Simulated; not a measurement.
# Magnetic state of GdSi2Ni2 from several starts, part 2 of 2

A self-consistent run ends on one state, which hangs on the start. Several orders of GdSi2Ni2 are therefore started and their energies compared.

Plane-wave spin-polarised DFT; first run at PBEsol with U = 7.8 eV on Gd f; each input names its own settings.

So far. Step 2 (Run 1 (ferro +++)): The run ends ferromagnetic, with moments up to 7.08 μB; some typed moments fell under 0.15 μB. Step 3 (Start 2: ferri ++−): The run ends ferromagnetic, with moments up to 7.08 μB; some typed moments fell under 0.15 μB.

In doubt: couplings from runs with rigid moments are approximate, which bears on exchange couplings and what follows from them.

### Step 5. Start 4: antiferro q=(0,0,1/2) +−+−−+

Level of this step: PBEsol with U = 7.8 eV on Gd f; plane-wave spin-polarised DFT, collinear, default PAW files, self-consistent single point.

The cell is doubled to 10 atoms to hold this order.

The input, input.yaml:

```yaml
crystal:
  lattice:
    - [-1.98451764, 1.98451764, 4.7653204]
    - [1.98451764, -1.98451764, 4.7653204]
    - [3.96903528, 3.96903528, -9.5306408]
  atoms:
    - { symbol: Gd, position: [0.0, 0.0, 0.0], spin: 7.0 }
    - { symbol: Gd, position: [0.0, 0.0, 0.5], spin: -7.0 }
    - { symbol: Si, position: [0.62875996, 0.62875996, 0.0] }
    - { symbol: Si, position: [0.62875996, 0.62875996, 0.5] }
    - { symbol: Si, position: [0.37124004, 0.37124004, 0.0] }
    - { symbol: Si, position: [0.37124004, 0.37124004, 0.5] }
    - { symbol: Ni, position: [0.25, 0.75, 0.25], spin: 1.0 }
    - { symbol: Ni, position: [0.25, 0.75, 0.75], spin: -1.0 }
    - { symbol: Ni, position: [0.75, 0.25, 0.25], spin: -1.0 }
    - { symbol: Ni, position: [0.75, 0.25, 0.75], spin: 1.0 }
magnetization:
  spin_polarized: true
kpoints:
  mp_grid: { grid: [12, 12, 6] }
hamiltonian:
  xc: pbesol
  hubbard:
    sites: [{ species: Gd, l: f, u_eff: 7.8 }]
    projectors: ortho-atomic
scf:
  occupations: { method: fermi_dirac, width: 0.1 }
checkpoint:
  write: ground.run
  compress: false
  write_wavefunctions: false
  write_every: 100000
```

Launch:

```sh
> dft run input.yaml --threads 4 --pin off --max-ram 8192MiB --backend cpu --events-out ev --progress --plain --runs-dir out
```

Numbers of over 12 decimals in the logs are rounded to 6 here.

Log:

```text
Engine: dft, aarch64-unknown-linux-gnu
Pseudopotentials: kind: paw
Pseudopotential: Gd, paw, valence charge 18, recommended cutoff 420 eV (normal), Gd.paw
Pseudopotential: Si, paw, valence charge 4, recommended cutoff 420 eV (normal), Si.paw
Pseudopotential: Ni, paw, valence charge 18, recommended cutoff 420 eV (normal), Ni.paw
Functional definition: PBEsol
  exchange = pbesol_x
  correlation = pbesol_c
Crystal: 10 atoms, lattice volume = 150.138 Å³
Basis set: ecut = 420 eV, 2933 PW (Γ)
[...]
preconditioner: auto → Kerker (q_TF=auto, 2.643 Å⁻¹)  [metal: Δε(μ)=0.003 eV  Ē_g=10.621 eV  σ=0.100 eV  W_gap=0.01  n_scr=58 (ndim 8)  ℏωp=28.4 eV  f_vac=0.000  D(μ)=6.38/eV (n_scr^D=58)]
spin=Collinear: Kerker preconditioning applied to the charge; magnetization (m = ρ↑ − ρ↓) channel mixes plain (no charge-response kernel on spin).
SCF iter   2: F=—  HF=-44170.488676 eV  |F-HF|=—  |Δ(HF+E_count)|=         —  Δρ=5.18e-4 (↑5.18e-4 ↓5.15e-4)  dr2=1.40e-3  dr2_m=1.19e-7  M=0.000 μB ∫|m|=14.587 μB  β_m=0.30  ethr=1.34e-8  ⟨swp⟩=3.0  Hψ=85548  notcnv=0
Mixer restart at iter 2: flushing history
Error: SIGTERM received: cancelled by the caller after 2 completed SCF iterations
```

Wall time 6.3 min (4 threads of Arm Neoverse V1, shared host); peak memory 4.8 GiB.

The run was cut off at its time limit.

The program's message: “Error: SIGTERM received: cancelled by the caller after 2 completed SCF iterations”

### Step 6. Start 5: antiferro q=(0,1/2,0) +−+−−+

The cell is doubled to 10 atoms to hold this order.

input.yaml, the sections that differ from step 5:

```yaml
crystal:
  lattice:
    - [-1.98451764, 1.98451764, 4.7653204]
    - [3.96903528, -3.96903528, 9.5306408]
    - [1.98451764, 1.98451764, -4.7653204]
  atoms:
    - { symbol: Gd, position: [0.0, 0.0, 0.0], spin: 7.0 }
    - { symbol: Gd, position: [0.0, 0.5, 0.0], spin: -7.0 }
    - { symbol: Si, position: [0.62875996, 0.31437998, 0.0] }
    - { symbol: Si, position: [0.62875996, 0.81437998, 0.0] }
    - { symbol: Si, position: [0.37124004, 0.18562002, 0.0] }
    - { symbol: Si, position: [0.37124004, 0.68562002, 0.0] }
    - { symbol: Ni, position: [0.25, 0.375, 0.5], spin: 1.0 }
    - { symbol: Ni, position: [0.25, 0.875, 0.5], spin: -1.0 }
    - { symbol: Ni, position: [0.75, 0.125, 0.5], spin: -1.0 }
    - { symbol: Ni, position: [0.75, 0.625, 0.5], spin: 1.0 }
kpoints:
  mp_grid: { grid: [12, 6, 12] }
# magnetization, hamiltonian, scf, checkpoint: as in step 5
```

Log:

```text
Engine: dft, aarch64-unknown-linux-gnu
Pseudopotentials: kind: paw
Pseudopotential: Gd, paw, valence charge 18, recommended cutoff 420 eV (normal), Gd.paw
Pseudopotential: Si, paw, valence charge 4, recommended cutoff 420 eV (normal), Si.paw
Pseudopotential: Ni, paw, valence charge 18, recommended cutoff 420 eV (normal), Ni.paw
Functional definition: PBEsol
  exchange = pbesol_x
  correlation = pbesol_c
Crystal: 10 atoms, lattice volume = 150.138 Å³
Basis set: ecut = 420 eV, 2933 PW (Γ)
[...]
spin=Collinear: Kerker preconditioning applied to the charge; magnetization (m = ρ↑ − ρ↓) channel mixes plain (no charge-response kernel on spin).
SCF iter   2: F=—  HF=-44170.500409 eV  |F-HF|=—  |Δ(HF+E_count)|=         —  Δρ=6.88e-3 (↑6.88e-3 ↓6.60e-3)  dr2=2.85e-1  dr2_m=3.35e-5  M=-0.000 μB ∫|m|=14.557 μB  β_m=0.30  ethr=7.00e-7  ⟨swp⟩=3.0  Hψ=81422  notcnv=0
Mixer restart at iter 2: flushing history
SCF iter   3: F=—  HF=-44170.513341 eV  |F-HF|=—  |Δ(HF+E_count)|=   1.29e-2  Δρ=1.00e-2 (↑9.75e-3 ↓1.00e-2)  dr2=4.62e-1  dr2_m=3.14e-5  M=0.002 μB ∫|m|=14.559 μB  β_m=0.14  ethr=7.00e-7  ⟨swp⟩=3.5  Hψ=97608  notcnv=0
```

The job ended after 6.5 min (4 threads; peak memory 4.6 GiB).

The run was cut off at its time limit.

### Step 7. The states side by side

Lowest of the starts tried; no proof of the ground state; magnetic atoms are those with over 0.25 μB in the lowest state with moments; «order kept» is no where a typed moment turned over or fell under 0.15 μB. Ranking, by row:

| typed order | final state | order kept | energy over the lowest (meV an atom) | energy (meV a magnetic atom) | largest moment (μB) | net moment (μB a cell) | atoms |
| --- | --- | --- | --- | --- | --- | --- | --- |
| ferri ++- | ferromagnetic | no | 0 | 0 | 7.077 | 7.242 | 5 |
| ferro +++ | ferromagnetic | no | 0 | 0 | 7.077 | 7.242 | 5 |

### Step 8. What came out

```yaml
lowest_of_the_finished_runs: ferromagnetic (typed ferri ++−)
largest_site_moment_in_that_state: 7.08 μB
net_moment_a_cell_in_that_state: 7.24 μB
```

What this shows: Of the runs that finished, the ferromagnetic state from the start «ferri ++−» lies lowest, with moments up to 7.08 μB. A coupling run on the lowest state with moments reads a negative rotation (-3.0 meV a cell at q = (0.42, -0.42, 0.42) of its cell, a point of a coarse mesh), so another order, collinear or not, may lie lower; for orders in the ranking the self-consistent energies outweigh this reading. Not in the ranking, since the run did not finish: «antiferro q=(0,1/2,0) +−+−+−», «antiferro q=(0,0,1/2) +−+−−+» and «antiferro q=(0,1/2,0) +−+−−+». When it was cut, «antiferro q=(0,1/2,0) +−+−+−» had a Harris–Foulkes energy 0.43 meV an atom below the lowest ranked state, so the ranking may miss the ground state.

What this leaves open: Only free energies at a smearing of 0.1 eV are compared; with states at the Fermi level the differences shift at zero width. Only 1 distinct end states were reached, which is no proof of the ground state: further patterns and wavevectors are not in the ranking. The cell is a computed entry of a database, at its computed volume; whether it is the phase that this substance takes at low temperature was not checked, so the results belong to this structure alone. The 4f shell is half filled, so it carries no orbital moment to first order.

[Logs and program files are shortened in this print: banners, set-up blocks, solver, clock and traceback lines can be left out without a mark of their own.]

[Logs are printed without paths, hosts, clocks, repeated set-up lines and the standing remarks that a program may print on its own settings, such as how far it seeks lower states.]

[Hosts, paths, dates, database ids (printed as entryN), source tags and the programs' standing remarks are cut or masked in the printed files.]

[Where a cell is said to come from a database of computed structures, the database is the Materials Project.]
